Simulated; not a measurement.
# TiI2 (model structure) sheet: optical absorption, part 2 of 2

A sheet has no bulk dielectric constant, so the results for TiI2 (model structure) are given per area. The structure is a model built here, which may or may not match a known phase.

DFT, PBE, plane-wave PAW, default files, scalar-relativistic, independent-particle optical response without local fields.

So far. Step 3 (Ground state and bands): There are states at the Fermi level within the smearing, so the occupations stay smeared and the carriers get a Drude term.

## 4. Spectrum

The spectrum is a sum over vertical transitions between filled and empty bands at the fixed density, so many empty bands are needed.

This step: DFT, PBE, plane-wave PAW, default files, scalar-relativistic, independent-particle optical response without local fields.

File input.yaml:

```yaml
crystal:
  lattice:
    - [3.8529192604, 0.0, 0.0]
    - [-1.9264596302, 3.3367259583, 0.0]
    - [0.0, 0.0, 18.53]
  atoms:
    - { symbol: I, position: [0.0, 0.0, 0.5951351684] }
    - { symbol: I, position: [0.6666666667, 0.3333333333, 0.4048648316] }
    - { symbol: Ti, position: [0.3333333333, 0.6666666667, 0.5] }
kpoints:
  mp_grid: { grid: [11, 11, 1] }
scf:
  occupations: { method: fermi_dirac, width: 0.05 }
hamiltonian:
  xc: pbe
  pseudopotentials: { kind: paw }
output:
  optics:
    e_range: [0, 20]
    de: 0.05
    sigma: 0.05
    drude_damping: 0.1
    nscf_kmesh: { grid: [18, 18, 1] }
    bands: { spectra_wanted_up_to: 20 }
```

Run with:

```
$ dft run input.yaml --threads 4 --pin off --max-ram 8192MiB --backend cpu --events-out ev --progress --plain --runs-dir out
```

Numbers of over 12 decimals in the logs are rounded to 6 here.

Log:

```text
[...]
Crystal: 3 atoms, lattice volume = 238.224 Å³
Basis set: ecut = 420 eV, 4669 PW (Γ)
Bands: 28, of which v1, the nominal top of the filled ones, is band 23 counted from 1 (22 counted from 0)
Symmetry: 12 space group operations
[...]
k-points: 16 of 121
[...]
SCF iter   1: F=—  HF=-17527.317948 eV  |F-HF|=—  |Δ(HF+E_count)|=         —  Δρ=1.90e-3  dr2=4.49e-2  ethr=1.77e-3  ⟨swp⟩=11.1  Hψ=2528  notcnv=0
[...]
SCF iter  10: F=-17527.310954 eV  HF=-17527.310954 eV  |F-HF|=0.00e0  |Δ(HF+E_count)|=  1.67e-10  Δρ=4.44e-8  dr2=3.03e-12  ethr=1.00e-12  ⟨swp⟩=3.8  Hψ=1714  notcnv=0
SCF 1 converged in 10 iterations: F = -17527.310954 eV  dr2 = 3.03e-12
[...]
WARN: output.optics: on 10 of the rows wanted, those up to 20.000 eV, the energy-loss function is not bounded in the bands left out, and is left empty along some axis. In full: what the bands over the 117 summed would add to eps1, eps2 and the energy-loss function is held between a lower and an upper bound (6 Lanczos steps). eps1, eps2 and their loss function (loss_summed_bands) are given on every row as the summed b [...]
SCF converged after 10 iterations
Free energy (F): -17527.310954 eV
[...]
Internal energy: -17527.285901 eV  (E = F + TS)
E sigma→0 (E₀):  -17527.298427 eV
Entropy (-TS):   -0.025053 eV (-8.351 meV/atom)
Fermi energy:    1.569496 eV
[...]
--- Band table (eV; the first three rows and the last of 16) ---
  k-point 0: bands = [... 19 lower, -1.7429, -0.5258, -0.5258, 1.3842, 1.4593, 1.4593, 3.0046, 3.0046, ... 1 higher]
  k-point 1: bands = [... 19 lower, -1.7624, -1.0670, -0.6909, 1.3724, 1.5806, 1.5899, 2.7844, 2.9723, ... 1 higher]
  k-point 2: bands = [... 19 lower, -1.8650, -1.8221, -1.0408, 1.2190, 1.8200, 1.8332, 2.6067, 2.9420, ... 1 higher]
  k-point 15: bands = [... 19 lower, -3.0809, -2.5907, -2.5484, 1.7407, 2.0753, 2.1354, 2.8477, 3.1525, ... 1 higher]
```

Wall time 46 s (4 threads of Intel Xeon Platinum 8488C (Sapphire Rapids), shared host); peak memory 1.8 GiB.

This step gave:

* strongest absorbance peak: 9.309 eV
* peak absorbance: 22.44 %
* bands summed: 117
* spectra valid up to: 27.40 eV
* program's estimate of the k-sum error in Im epsilon: 0.14 %
* electrons in the f-sum: 34.73

The absorbance of the free sheet, E ∥ x or y has structure finer than the step of the table below, so its rows give means over 0.5 eV, whole bins alone (the curve runs from 0.3 to 20 eV). Peaks (eV: height): 4.50: 16.3, 4.70: 16.6, 6.20: 11.7, 8.00: 18.8, 9.30: 22.4, 10.05: 15.7, 10.75: 12.8.

Absorbance of the free sheet, E ∥ x or y against photon energy; means over each step:

```
photon energy (eV)  absorbance of the free sheet, E ∥ x or y (%)
               1.0                                          1.04
               1.5                                          1.03
               2.0                                         0.723
               2.5                                         0.825
               3.0                                         0.585
               3.5                                          2.87
               4.0                                          6.16
               4.5                                          12.0
               5.0                                          11.3
               5.5                                          8.97
               6.0                                          7.98
               6.5                                          9.15
               7.0                                          14.3
               7.5                                          14.7
               8.0                                          16.0
               8.5                                          13.4
               9.0                                          14.3
               9.5                                          15.1
              10.0                                          12.2
              10.5                                          11.2
              11.0                                          9.28
              11.5                                          7.61
              12.0                                          6.42
              12.5                                          5.62
              13.0                                          4.93
              13.5                                          4.21
              14.0                                          3.68
              14.5                                          3.75
              15.0                                          4.11
              15.5                                          3.34
              16.0                                          2.71
              16.5                                          2.44
              17.0                                          2.15
              17.5                                          1.96
              18.0                                          1.88
              18.5                                          1.71
              19.0                                          1.67
              19.5                                          1.44
```

The Im polarisability per area, E ∥ x or y has structure finer than the step of the table below, so its rows give means over 0.5 eV, whole bins alone (the curve runs from 0.3 to 20 eV). Peaks (eV: height): 4.50: 6.89, 4.70: 6.73, 6.20: 3.39, 7.00: 4.40, 8.00: 4.61, 9.30: 4.97, 10.05: 2.93.

Im polarisability per area, E ∥ x or y against photon energy; means over each step:

```
photon energy (eV)  Im polarisability per area, E ∥ x or y (Å)
               1.0                                        1.68
               1.5                                        1.13
               2.0                                       0.572
               2.5                                       0.524
               3.0                                       0.311
               3.5                                        1.31
               4.0                                        2.58
               4.5                                        4.82
               5.0                                        4.07
               5.5                                        2.84
               6.0                                        2.28
               6.5                                        2.46
               7.0                                        3.79
               7.5                                        3.64
               8.0                                        3.79
               8.5                                        2.88
               9.0                                        2.94
               9.5                                        3.02
              10.0                                        2.20
              10.5                                        1.90
              11.0                                        1.48
              11.5                                        1.13
              12.0                                       0.903
              12.5                                       0.751
              13.0                                       0.628
              13.5                                       0.513
              14.0                                       0.430
              14.5                                       0.422
              15.0                                       0.449
              15.5                                       0.351
              16.0                                       0.274
              16.5                                       0.238
              17.0                                       0.203
              17.5                                       0.180
              18.0                                       0.167
              18.5                                       0.148
              19.0                                       0.141
              19.5                                       0.118
```

Table of Re polarisability per area, E ∥ x or y by photon energy:

```
photon energy (eV)  Re polarisability per area, E ∥ x or y (Å)
                 1                                       -6.74
                 2                                       0.335
                 3                                        2.28
                 4                                        3.71
                 5                                       0.285
                 6                                        1.09
                 7                                        1.45
                 8                                      -0.372
                 9                                      -0.172
                10                                      -0.927
                11                                       -1.85
                12                                       -1.41
                13                                       -1.16
                14                                      -0.979
                15                                      -0.792
                16                                      -0.742
                17                                      -0.652
                18                                      -0.519
                19                                      -0.463
                20                                      -0.382
```

## 5. Outcome

* gap on the path: 0 eV
* strongest absorbance peak: 9.31 eV
* peak absorbance: 22.4 %

What this shows: At this level (PBE, independent particles) the TiI2 sheet is metallic or nearly so and absorbs 0.8 % of green light at normal incidence. In the base run the highest peak of the absorbance, the carriers’ rise at the lowest energies apart, is 22.4 % of normally incident light, at 9.31 eV (E ∥ x, up to 20 eV). The carriers' damping of 0.1 eV is typed, not computed; it shapes the response at the lowest energies. The run has no spin polarisation; magnetic order or correlation, untested here, could change the spectrum. Spin-orbit coupling is left out although heavy atoms are present. In the base run the cell is 18.5 Å high, and the in-plane polarisability is (ε − 1) times that height over 4π; a run in another cell uses its own height. The Fermi-Dirac width of 0.05 eV acts as an electron temperature of 580 K in the carriers' term.

[Logs are printed without paths, hosts, clocks, repeated set-up lines and the standing remarks that a program may print on its own settings, such as how far it seeks lower states.]

[Hosts, paths, dates, database ids (printed as entryN), source tags and the programs' standing remarks are cut or masked in the printed files.]
